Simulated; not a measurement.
# NaFeN (P6_3mc): the gap up the ladder of methods, part 2 of 2

Wanted: a ladder of band gaps for NaFeN (P6_3mc), from density functionals to G0W0.

Density functionals, hybrids and G0W0, plane waves, PAW. Known limits of the many-body steps: finite bands, screening cutoff and k mesh; no spin-orbit coupling in G0W0; no spin polarisation; large ε∞ on the G0W0 mesh.

So far. Step 10 (G0W0@HSE06, 6×6×2 mesh, 589 empty bands, screening to …): Over all 14 irreducible mesh points the G0W0 gap is 1.061 eV, from k = (0.167, 0.167, 0.000) to k = (0.000, -0.500, 0.000). The HSE06 gap of this run on the mesh is 1.189 eV. The two states that bound the G0W0 gap lie that far apart at the start, so the correction of the gap is 1.061 − 1.189 = −0.128 eV. G0W0@HSE06 against G0W0@PBE with 619 bands: 1.061 − 0.621 = +0.440 eV.

In doubt: one-shot GW on d or f shells is unsure (steps 9, 10, 11), so the values of those runs are not to be relied on; masses and optical values from hybrid runs of this build are listed as unsure, which bears on the screening that GW takes from such a start.

**12. Gap and time by level**

Each gap is the least one over the points named; times are wall times on shared hosts, not benchmarks. A G0W0 time includes the run's own self-consistent start. Runs with listed points see these and the mesh alone, so an edge that moves elsewhere is missed. Rows marked * are further runs, not shown as steps, whose inputs differ from the G0W0 step on the same start in the columns given; solver thresholds can differ too. Rows marked ? have an edge level that the program doubts. Symmetry makes (0.333, 0.333, 0.500) and (0.333, 0.333, -0.500) one point. Symmetry makes (0.500, 0.000, 0.000) and (0.000, -0.500, 0.000) one point.

```csv
level,mesh,"files, cutoff","bands summed, screening",points,gap (eV),valence top,conduction bottom,least direct gap (eV),time
LDA,12×12×4,"soft_1 PAW, 420 eV",-,mesh and listed points,0.281,"(0.167, 0.167, 0.000)","(0.333, 0.333, 0.500)",0.615,9.1 s
PBEsol,12×12×4,"soft_1 PAW, 420 eV",-,mesh and listed points,0.315,"(0.167, 0.167, 0.000)","(0.333, 0.333, 0.500)",0.652,10 s
PBE,12×12×4,"soft_1 PAW, 420 eV",-,mesh and path,0.337,"(0.167, 0.167, 0.000)","(0.333, 0.333, 0.500)",0.684,12 s
r2SCAN,12×12×4,"soft_1 PAW, 500 eV",-,mesh and listed points,0.540,"(0.167, 0.167, 0.000)","(0.333, 0.333, 0.500)",0.942,6.6 s
HSE06,6×6×2,"soft_1 PAW, 420 eV",-,mesh and listed points,1.189,"(0.167, 0.167, 0.000)","(0.500, 0.000, 0.000)",1.500,31 s
PBE0,6×6×2,"soft_1 PAW, 420 eV",-,mesh and listed points,1.856,"(0.167, 0.167, 0.000)","(0.500, 0.000, 0.000)",2.166,26 s
DDH-PBE0,6×6×2,"soft_1 PAW, 420 eV",-,mesh and listed points,0.604,"(0.167, 0.167, 0.000)","(0.333, 0.333, 0.500)",1.006,61 s
G0W0@PBE*,6×6×2,"soft_1 PAW, 420 eV","126, 69 eV",all 14 irreducible mesh points,0.767,"(0.167, 0.167, 0.000)","(0.333, 0.333, -0.500)",1.114,20 s
G0W0@PBE*,6×6×2,"soft_1 PAW, 420 eV","303, 138 eV",all 14 irreducible mesh points,0.704,"(0.167, 0.167, 0.000)","(0.333, 0.333, -0.500)",0.991,23 s
G0W0@PBE?,6×6×2,"soft_1 PAW, 420 eV","619, 230 eV",all 14 irreducible mesh points,0.621,"(0.167, 0.167, 0.000)","(0.333, 0.333, -0.500)",0.893,68 s
G0W0@HSE06,6×6×2,"soft_1 PAW, 420 eV","619, 230 eV",all 14 irreducible mesh points,1.061,"(0.167, 0.167, 0.000)","(0.000, -0.500, 0.000)",1.697,91 s
G0W0@LDA,6×6×2,"soft_1 PAW, 420 eV","619, 230 eV",all 14 irreducible mesh points,0.645,"(0.167, 0.167, 0.000)","(0.333, 0.333, 0.000)",0.904,56 s
```

**13. What came out**

```yaml
lda_over_mesh_and_listed_points: 0.281 eV
pbesol_over_mesh_and_listed_points: 0.315 eV
pbe_over_mesh_and_path: 0.337 eV
r2scan_over_mesh_and_listed_points: 0.540 eV
hse06_over_mesh_and_listed_points: 1.189 eV
pbe0_over_mesh_and_listed_points: 1.856 eV
ddh_pbe0_over_mesh_and_listed_points: 0.604 eV
g0w0_pbe_619_bands_6x6x2_over_all_14_irreducible_mesh_points: 0.621 eV
g0w0_hse06_over_all_14_irreducible_mesh_points: 1.061 eV
g0w0_lda_over_all_14_irreducible_mesh_points: 0.645 eV
known_limits: finite bands, screening cutoff and k mesh; no spin-orbit coupling in G0W0; no spin polarisation; large ε∞ on the G0W0 mesh
```

In words: The rows run from 0.281 eV (LDA) to 1.856 eV (PBE0). They differ in mesh, plane-wave cutoff, bands and screening cutoff of G0W0 and the points over which the gap was sought as well as in level, so only pairs that share these are like for like. PBEsol against LDA: 0.315 − 0.281 = +0.034 eV, with the same mesh, files and cutoff, and both edges at the same k points. PBE against PBEsol: 0.337 − 0.315 = +0.022 eV, with the same mesh, files and cutoff, and both edges at the same k points. PBE0 against HSE06: 1.856 − 1.189 = +0.667 eV, with the same mesh, files and cutoff, and both edges at the same k points. The dielectric-dependent hybrid took 0.043 of exact exchange, against 0.25 in PBE0. G0W0@PBE (619 bands, 6×6×2) moves the gap of its own start on the mesh by 0.621 − 0.337 = +0.284 eV, between the same two levels. Both edges that PBE shows over mesh and path lie at k points where levels were corrected. Levels at other points were not corrected, so a lower G0W0 gap elsewhere in the zone is not ruled out. G0W0@HSE06 moves the gap of its own start on the mesh by 1.061 − 1.189 = −0.128 eV, between the same two levels. Both edges that HSE06 shows over mesh and listed points lie at k points where levels were corrected. Levels at other points were not corrected, so a lower G0W0 gap elsewhere in the zone is not ruled out. G0W0@LDA moves the gap of its own start on the mesh by 0.645 − 0.279 = +0.366 eV, between the same two levels. Both edges that LDA shows over mesh and listed points lie at k points where levels were corrected. G0W0 has the conduction bottom at another k point than that. Levels at other points were not corrected, so a lower G0W0 gap elsewhere in the zone is not ruled out. For G0W0@PBE: from 126 bands and 69 eV to 619 bands and 230 eV the gap moves by 0.621 − 0.767 = −0.146 eV (rung by rung 0.767, 0.704, 0.621 eV); bands and screening cutoff rise together, so their parts are not told apart. An edge row is in doubt in the run with 619 bands, so no limit is drawn and it is not known. The other G0W0 rows are shown at one basis each (619 bands), so their distance from the limit is not known here. For G0W0@PBE (619 bands, 6×6×2): the program marks 24 of the 56 corrected levels as in doubt (Z under floor, Σc rises), among them the conduction bottom. For G0W0@LDA: the program marks 24 of the 56 corrected levels as in doubt (Z under floor, Σc rises), neither edge state among them. The G0W0 runs are scalar-relativistic. The runs have no spin polarisation, and the cell holds Fe; whether a magnetic state lies lower is not shown here. Where d states form a band edge, one-shot GW is known to depend on its start; the orbital character of the edges was not analysed here. The largest eigenvalue of the RPA ε∞ is large: 33 in G0W0@PBE (6×6×2, 619 bands), 37 in G0W0@LDA (6×6×2, 619 bands), 34 in G0W0@PBE (6×6×2, 126 bands) and 34 in G0W0@PBE (6×6×2, 303 bands). A perturbation-theory run of this series on PBE, not shown as a step (9×9×2 (response on 200 points) mesh, soft_1 PAW), gives 6.3 and 32.2 (stated error 0.1). No pair of G0W0 runs that differ in the mesh alone is shown (6×6×2 is a supercell whose nearest images lie 18 Å apart), so the error from the mesh is not known here. G0W0@PBE runs of this series with other atomic data on the same mesh, not shown as steps, give 0.634 eV (hard PAW, 870 eV, 903 bands, screening to 299 eV); where bands and cutoffs differ too, the part of the files is not isolated.

Measured cost of this study's runs, whether or not they are used above (NaFeN, 6 atoms), all on 1 × NVIDIA H100 80GB HBM3 (shared by up to 6 runs) with 3 threads of AMD EPYC 7R13 (Zen 3), shared host:

| run | level | k-mesh | cutoff | empty bands | screening cutoff | frequencies | wall time |
| --- | --- | --- | --- | --- | --- | --- | --- |
| SCF and bands | PBE | 12×12×4 | 420 eV | – | – | – | 12 s |
| G0W0 | PBE | 6×6×2 | 420 eV | 589 | 230 eV | contour deformation | 68 s |
| SCF and bands | HSE06 | 6×6×2 | 420 eV | – | – | – | 31 s |
| SCF and bands | r2SCAN | 12×12×4 | 500 eV | – | – | – | 6.6 s |
| G0W0 | PBE | 6×6×2 | 420 eV | 96 | 69 eV | contour deformation | 20 s |
| G0W0 | PBE | 6×6×2 | 420 eV | 273 | 138 eV | contour deformation | 23 s |
| G0W0 | HSE06 | 6×6×2 | 420 eV | 589 | 230 eV | contour deformation | 91 s |
| dielectric response | PBE | 9×9×2 | 420 eV | – | – | – | 54 s |
| G0W0 | PBE | 6×6×2 | 870 eV | 873 | 299 eV | contour deformation | 2.6 min |
| SCF and bands | PBE0 | 6×6×2 | 420 eV | – | – | – | 26 s |
| SCF and bands | LDA | 12×12×4 | 420 eV | – | – | – | 9.1 s |
| SCF and bands | PBEsol | 12×12×4 | 420 eV | – | – | – | 10 s |
| G0W0 | LDA | 6×6×2 | 420 eV | 589 | 230 eV | contour deformation | 56 s |
| SCF and bands | dielectric-dependent PBE0 | 6×6×2 | 420 eV | – | – | – | 61 s |

[Paths, hosts, dates, memory and timing lines, banners, echoed tables and standing remarks are left out of the program output.]

[Logs are printed without paths, hosts, clocks, repeated set-up lines and the standing remarks that a program may print on its own settings, such as how far it seeks lower states.]

[Runs of the session that timed out or met a known fault of the program may be left out.]

[Cells called generated may have been cut or substituted from an entry of the Crystallography Open Database or the Materials Project.]

[Hosts, paths, dates, database ids (printed as entryN), source tags and the programs' standing remarks are cut or masked in the printed files.]

[Where an RPA ε∞ is given, it is that of the G0W0 mesh and is not shown converged in it. Names of k-points follow the symmetry that the program found, which can be lower than the space group named. Band edges on a path are those of the sampled points; other points can move an edge, and change direct to indirect where valleys lie close.]

[Hybrid gaps are those of their k-mesh and are not shown converged in it.]
